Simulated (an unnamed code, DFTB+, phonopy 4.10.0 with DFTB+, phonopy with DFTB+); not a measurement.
# CsHgBr3 (Pm-3m): a ladder of cost for phonons, part 4 of 4

Aim: how near do cheap force models come to DFT for the phonons of CsHgBr3 (Pm-3m)?

unnamed code; DFT LDA, scalar-relativistic, plane waves, PAW (first level; the others are named where they enter).

So far, highest frequency (cm⁻¹): step 8 (from forces to phonons, DFTB+ GFN1-xTB) 156; step 12 (cell volume +2.2 %) 149.

The database entry behind the starting cell is an old determination (1928), so it need not match the best structure at ambient conditions.

## 15. From forces to phonons, DFTB+ GFN2-xTB (continued)

Level of this step: GFN2-xTB tight binding, periodic (phonopy 4.10.0 with DFTB+).

No LO-TO term; unit eigenvectors of the mass-weighted matrix. Modes at Γ, with each element's share of the kinetic energy (negative means imaginary):

| mode | frequency (cm⁻¹) | symmetry | Cs % | Hg % | Br % |
| --- | --- | --- | --- | --- | --- |
| 1 | -27.0 | T1u | 0 | 51 | 49 |
| 2 | -27.0 | T1u | 0 | 51 | 49 |
| 3 | -27.0 | T1u | 0 | 51 | 49 |
| 4 | 0.0 | T1u | 23 | 35 | 42 |
| 5 | 0.0 | T1u | 23 | 35 | 42 |
| 6 | 0.0 | T1u | 23 | 35 | 42 |
| 7 | 35.4 | T2u | 0 | 0 | 100 |
| 8 | 35.4 | T2u | 0 | 0 | 100 |
| 9 | 35.4 | T2u | 0 | 0 | 100 |
| 10 | 40.9 | T1u | 76 | 12 | 11 |
| 11 | 40.9 | T1u | 76 | 12 | 11 |
| 12 | 40.9 | T1u | 76 | 12 | 11 |
| 13 | 89.6 | T1u | 0 | 2 | 98 |
| 14 | 89.6 | T1u | 0 | 2 | 98 |
| 15 | 89.6 | T1u | 0 | 2 | 98 |

Displacements in mode 2 (-27.0 cm⁻¹), the largest set to 1:
```
Cs1  0.00  0.07  0.01
Hg2  0.00  0.98  0.17
Br3  0.00 -1.00 -0.17
Br4  0.00 -0.56 -0.17
Br5  0.00 -1.00 -0.10
```

Displacements in mode 14 (89.6 cm⁻¹), the largest set to 1:
```
Cs1  0.00 -0.02  0.04
Hg2  0.00  0.05 -0.10
Br3  0.00  0.20 -0.41
Br4  0.00 -0.50 -0.41
Br5  0.00  0.20  1.00
```

Frequencies (cm⁻¹) at each irreducible wavevector; negative means imaginary. Frequencies by wavevector:

| q (fractions) | star | mode 1 | mode 2 | mode 3 | mode 4 | mode 13 | mode 14 | mode 15 |
| --- | --- | --- | --- | --- | --- | --- | --- | --- |
| 0 0 0 | 1 | -26.96 | -26.96 | -26.96 | 0 | 89.59 | 89.59 | 89.59 |
| -0.5 0 0 | 3 | -48.3 | -48.3 | 29.91 | 29.91 | 65.73 | 90.53 | 157.5 |
| -0.5 -0.5 0 | 3 | -50.6 | -13.31 | 31.82 | 38.44 | 81.09 | 82.34 | 121.5 |
| -0.5 -0.5 -0.5 | 1 | -50.54 | -50.54 | -50.54 | 30.95 | 80.16 | 80.16 | 139.3 |

The thermal lines of the log leave the imaginary modes out and are not taken as results.

The top of the spectrum, reached at another wavevector, goes from 184 cm⁻¹ in the first level to 158 cm⁻¹ in the same cell, which was relaxed with LDA and not with GFN2-xTB.

## 16. The two compared: unnamed-code LDA and DFTB+ GFN2-xTB

Modes are paired by rank here, not by symmetry.

Worked out from the results:

```yaml
root_mean_square_difference: 34.78 cm⁻¹
largest_difference: 82.42 cm⁻¹
root_mean_square_difference_on_the_path: 30.9 cm⁻¹
largest_difference_on_the_path: 92.4 cm⁻¹
```

The 12 of 57 modes that differ most. Frequencies side by side:

| q (reciprocal lattice) | mode | unnamed-code LDA (cm⁻¹) | DFTB+ GFN2-xTB (cm⁻¹) |
| --- | --- | --- | --- |
| 0 0 0 | 4 | 28.93 | -26.96 |
| 0 0 0 | 5 | 28.93 | -26.96 |
| 0 0 0 | 6 | 28.93 | -26.96 |
| 0 0 0 | 13 | 166.2 | 89.59 |
| 0 0 0 | 14 | 166.2 | 89.59 |
| 0 0 0 | 15 | 166.2 | 89.59 |
| 0 0 -0.5 | 1 | 25.35 | -48.3 |
| 0 0 -0.5 | 2 | 25.35 | -48.3 |
| 0 0 -0.5 | 13 | 139 | 65.73 |
| 0 0 -0.5 | 14 | 167.2 | 90.53 |
| 0 -0.5 -0.5 | 14 | 164.8 | 82.34 |
| 0 -0.5 -0.5 | 15 | 168.2 | 121.5 |

Lines: unnamed-code LDA. Phonon branches along the path, in cm⁻¹:

| point | branch 1 | branch 2 | branch 3 | branch 4 | branch 12 | branch 13 | branch 14 | branch 15 |
| --- | --- | --- | --- | --- | --- | --- | --- | --- |
| Γ | 0 | 0 | 0 | 29 | 46 | 166 | 166 | 166 |
| halfway | 16 | 16 | 30 | 30 | 66 | 156 | 167 | 167 |
| X | 25 | 25 | 29 | 29 | 96 | 139 | 167 | 167 |
| halfway | 12 | 20 | 29 | 31 | 97 | 102 | 168 | 170 |
| M | -60 | -12 | 32 | 34 | 97 | 97 | 165 | 168 |
| halfway | -4 | 23 | 31 | 33 | 70 | 131 | 167 | 171 |
| Γ | 0 | 0 | 0 | 29 | 46 | 166 | 166 | 166 |
| halfway | 12 | 12 | 26 | 36 | 74 | 129 | 129 | 184 |
| R | -62 | -62 | -16 | -16 | 98 | 98 | 98 | 180 |
| halfway | -10 | 17 | 22 | 24 | 94 | 97 | 128 | 184 |
| X | 25 | 25 | 29 | 29 | 96 | 139 | 167 | 167 |
| R | -62 | -62 | -16 | -16 | 98 | 98 | 98 | 180 |
| halfway | -61 | -14 | 22 | 22 | 97 | 97 | 112 | 182 |
| M | -60 | -12 | 32 | 34 | 97 | 97 | 165 | 168 |

The same for DFTB+ GFN2-xTB:

| point | branch 1 | branch 2 | branch 3 | branch 4 | branch 12 | branch 13 | branch 14 | branch 15 |
| --- | --- | --- | --- | --- | --- | --- | --- | --- |
| Γ | -27 | -27 | -27 | 0 | 41 | 90 | 90 | 90 |
| X | -48 | -48 | 30 | 30 | 66 | 66 | 90 | 158 |
| M | -51 | -13 | 32 | 38 | 81 | 81 | 82 | 122 |
| Γ | -27 | -27 | -27 | 0 | 41 | 90 | 90 | 90 |
| R | -50 | -50 | -50 | 31 | 80 | 80 | 80 | 139 |
| X | -48 | -48 | 30 | 30 | 66 | 66 | 90 | 158 |
| R | -50 | -50 | -50 | 31 | 80 | 80 | 80 | 139 |
| M | -51 | -13 | 32 | 38 | 81 | 81 | 82 | 122 |

Differences on the mesh leave out the acoustic modes at Γ and count each listed wavevector once.

The largest difference on the solved modes is 82.4 cm⁻¹, 45 % of the first level's highest frequency, between 165 and 82 cm⁻¹ as paired by rank.

## 17. All levels side by side

Results are set side by side.

No LO-TO term in any row. Ladder, by row:

| level | volume (Å³/atom) | highest (cm⁻¹) | mean of the real modes (cm⁻¹) | deepest imaginary point, path included (cm⁻¹; 0: none) | zero-point energy (eV/cell) | CPU time (s) |
| --- | --- | --- | --- | --- | --- | --- |
| unnamed-code LDA | 32.22 | 184.5 | 65.3 | -62.2 | – | 358.6 |
| DFTB+ GFN1-xTB | 32.22 | 156 | 66 | -30.2 | – | – |
| DFTB+ GFN1-xTB (own cell) | 32.95 | 148.6 | 62.8 | -26.9 | – | – |
| DFTB+ GFN2-xTB | 32.22 | 157.5 | 58.3 | -50.6 | – | – |

The highest mode spans 148.6 to 184.5 cm⁻¹ over the rows.

## 18. What came out

```yaml
space_group_after_relaxation: Pm-3m
volume_per_atom: 32.2 Å³
highest_optical_zone_centre_mode_no_lo_to_term_first_level: 166.2 cm⁻¹
lowest_mode_on_the_q_mesh_acoustic_ones_at_the_zone_centre_apart_first_level: -62.2 cm⁻¹
highest_frequency_dft_lda: 184.5 cm⁻¹
highest_frequency_dftb_gfn1_xtb: 156 cm⁻¹
highest_frequency_dftb_gfn1_xtb_own_cell: 148.6 cm⁻¹
highest_frequency_dftb_gfn2_xtb: 157.5 cm⁻¹
```

In words: In the first level's cell, DFTB+ GFN1-xTB misses unnamed-code LDA by 10 %, and DFTB+ GFN2-xTB, the farthest, misses it by 19 % of its highest frequency (root mean square). Each in its own relaxed cell, DFTB+ GFN1-xTB misses unnamed-code LDA by 11 % of its highest frequency (root mean square). With unnamed-code LDA, CsHgBr3 is unstable, with a mode at 62i cm⁻¹, and its spectrum reaches 184 cm⁻¹. Imaginary modes count as negative numbers here; near zero a small change of the force constants moves a frequency far, so these shares overstate differences in soft modes and another measure could rank the levels otherwise. Where modes are paired by rank, a crossing of modes can hide larger changes than these shares show. The relaxed volume lies over 12 % from the listed cell, so the listed entry may be faulty or another phase. Fitted and semiempirical models are trusted only near the systems that they were fitted to. These are harmonic frequencies at zero temperature: anharmonic shifts and linewidths and thermal expansion are left out. Spin-orbit coupling is left out, which can matter for the heavy elements here. The functional closes or nearly closes the gap here, so the crystal was run with smearing as for a metal, whatever it is in nature.

Wall times in the study that this comes from, which may hold more runs than are used here (CsHgBr3), all on 2 threads of Intel Xeon 6975P-C (Granite Rapids), shared host:

| program | run | level | atoms | k-mesh | cutoff | q-mesh | supercell | runs | wall time |
| --- | --- | --- | --- | --- | --- | --- | --- | --- | --- |
| unnamed code | SCF | LDA | 5 | 4×4×4 | 420 eV | – | – | 1 | 1.2 s |
| unnamed code | cell relaxation | LDA | 5 | 6×6×6 | 420 eV | – | – | 3 | 3.7 to 12 s each |
| unnamed code | DFPT phonons | LDA | 5 | 6×6×6 | 420 eV | 2×2×2 | – | 1 | 3 min |

[Host names and launcher messages were left out of these logs when they were recorded.]

[Logs are printed without paths, hosts, clocks, repeated set-up lines and the standing remarks that a program may print on its own settings, such as how far it seeks lower states.]

[Hosts, paths, dates, database ids (printed as entryN), source tags and the programs' standing remarks are cut or masked in the printed files.]
